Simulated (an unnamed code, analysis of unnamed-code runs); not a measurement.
# Does the charge change how F moves in CsCaF3 (Pm-3m)?

One jump of F in CsCaF3 (Pm-3m) at several charges. The case: V_F hop (3.2 Å).

Calculated with analysis of the unnamed code runs 0.2.0; migration barriers of one hop by charge state from climbing-image bands, PBEsol; no image-charge correction, which largely cancels along a path.

## 1. Starting point

The cell holds 59 atoms: 12 Cs, 12 Ca and 35 F. Its edges and angles: a = 10.048 Å, b = 12.710 Å, c = 8.987 Å, α = 90.0°, β = 90.0°, γ = 108.4°. It derives from CsCaF3 (space group Pm-3m). Nearest the centre at fractional (0.667, 0.542, 0.250): F38 at 1.59 Å, Ca6 at 1.59 Å, F30 at 2.75 Å, F15 at 2.75 Å, Cs33 at 2.75 Å, Cs47 at 2.75 Å, F11 at 3.55 Å, F9 at 3.55 Å.

As a file:

```xyz
59
Lattice="8.9875 4.4937 0.0000 -8.9875 8.9875 0.0000 0.0000 0.0000 8.9875" Properties=species:S:1:pos:R:3 pbc="T T T"
Cs    0.0000    0.0000    0.0000
Cs    0.0000    4.4937    0.0000
Cs    4.4937    4.4937    0.0000
Ca   -2.2469    2.2469    2.2469
Ca    2.2469    2.2469    2.2469
Ca    2.2469    6.7406    2.2469
F     0.0000    2.2469    2.2469
F     4.4937    2.2469    2.2469
F     4.4937    6.7406    2.2469
F    -2.2469    4.4937    2.2469
F     2.2469    4.4937    2.2469
F     6.7406    4.4937    2.2469
F    -2.2469    2.2469    0.0000
F     2.2469    2.2469    0.0000
F     2.2469    6.7406    0.0000
Cs    0.0000    0.0000    4.4937
Cs    0.0000    4.4937    4.4937
Cs    4.4937    4.4937    4.4937
Ca   -2.2469    2.2469    6.7406
Ca    2.2469    2.2469    6.7406
Ca    2.2469    6.7406    6.7406
F     0.0000    2.2469    6.7406
F     4.4937    2.2469    6.7406
F     4.4937    6.7406    6.7406
F    -2.2469    4.4937    6.7406
F     2.2469    4.4937    6.7406
F     6.7406    4.4937    6.7406
F    -2.2469    2.2469    4.4937
F     2.2469    2.2469    4.4937
F     2.2469    6.7406    4.4937
Cs   -4.4937    4.4937    0.0000
Cs   -4.4937    8.9875    0.0000
Cs    0.0000    8.9875    0.0000
Ca   -6.7406    6.7406    2.2469
Ca   -2.2469    6.7406    2.2469
Ca   -2.2469   11.2343    2.2469
F    -4.4937    6.7406    2.2469
F     0.0000    6.7406    2.2469
F     0.0000   11.2343    2.2469
F    -6.7406    8.9875    2.2469
F    -2.2469    8.9875    2.2469
F    -6.7406    6.7406    0.0000
F    -2.2469    6.7406    0.0000
F    -2.2469   11.2343    0.0000
Cs   -4.4937    4.4937    4.4937
Cs   -4.4937    8.9875    4.4937
Cs    0.0000    8.9875    4.4937
Ca   -6.7406    6.7406    6.7406
Ca   -2.2469    6.7406    6.7406
Ca   -2.2469   11.2343    6.7406
F    -4.4937    6.7406    6.7406
F     0.0000    6.7406    6.7406
F     0.0000   11.2343    6.7406
F    -6.7406    8.9875    6.7406
F    -2.2469    8.9875    6.7406
F     2.2469    8.9875    6.7406
F    -6.7406    6.7406    4.4937
F    -2.2469    6.7406    4.4937
F    -2.2469   11.2343    4.4937
```

The cell's shortest repeat is 9.0 Å.

## 2. The bands

Climbing-image bands with the unnamed code at one point at (¼, ¼, ¼), on 1 × NVIDIA GB200 with 32 threads of Arm Neoverse V2, shared host:

```csv
charge,moment (μB),images,iterations,energies along the band (eV),time
+1,0,5,6,"0.00, 0.10, 0.35, 0.47, 0.34, 0.07, -0.02",12 s
0,1,5,6,"0.00, 0.17, 0.79, 1.31, 0.78, 0.16, -0.01",22 s
```

## 3. Barriers and rates

Arrhenius rates with an assumed prefactor of 1e13 per second. The hop rate by temperature:

```csv
temperature (K),charge +1 (1/s),"charge +0, moment 1 (1/s)"
200,18.9,1.0e-20
300,1.5e5,1.0e-9
400,1.4e7,3.2e-4
600,1.2e9,101
800,1.2e10,56546
1000,4.5e10,2.5e6
```

## 4. Outcome

| Quantity | Value |
| --- | --- |
| barrier at charge plus 1 | 0.47 eV |
| barrier at charge 0, 1 μB | 1.31 eV |

**Reading.** The barrier is lowest at charge +1 (0.47 eV) and highest at 0 (1.31 eV). No image-charge correction is applied. The order of the top as a saddle was not checked for all atoms, so a bent path could be lower. What this leaves open: one k-point off the zone centre stands for the whole zone; periodic copies of the defect are only 9.0 Å apart; spin–orbit coupling, which can matter with heavy atoms, is left out.

[Logs are printed without paths, hosts, clocks, repeated set-up lines and the standing remarks that a program may print on its own settings, such as how far it seeks lower states.]

[Hosts, paths, dates, database ids (printed as entryN), source tags and the programs' standing remarks are cut or masked in the printed files.]
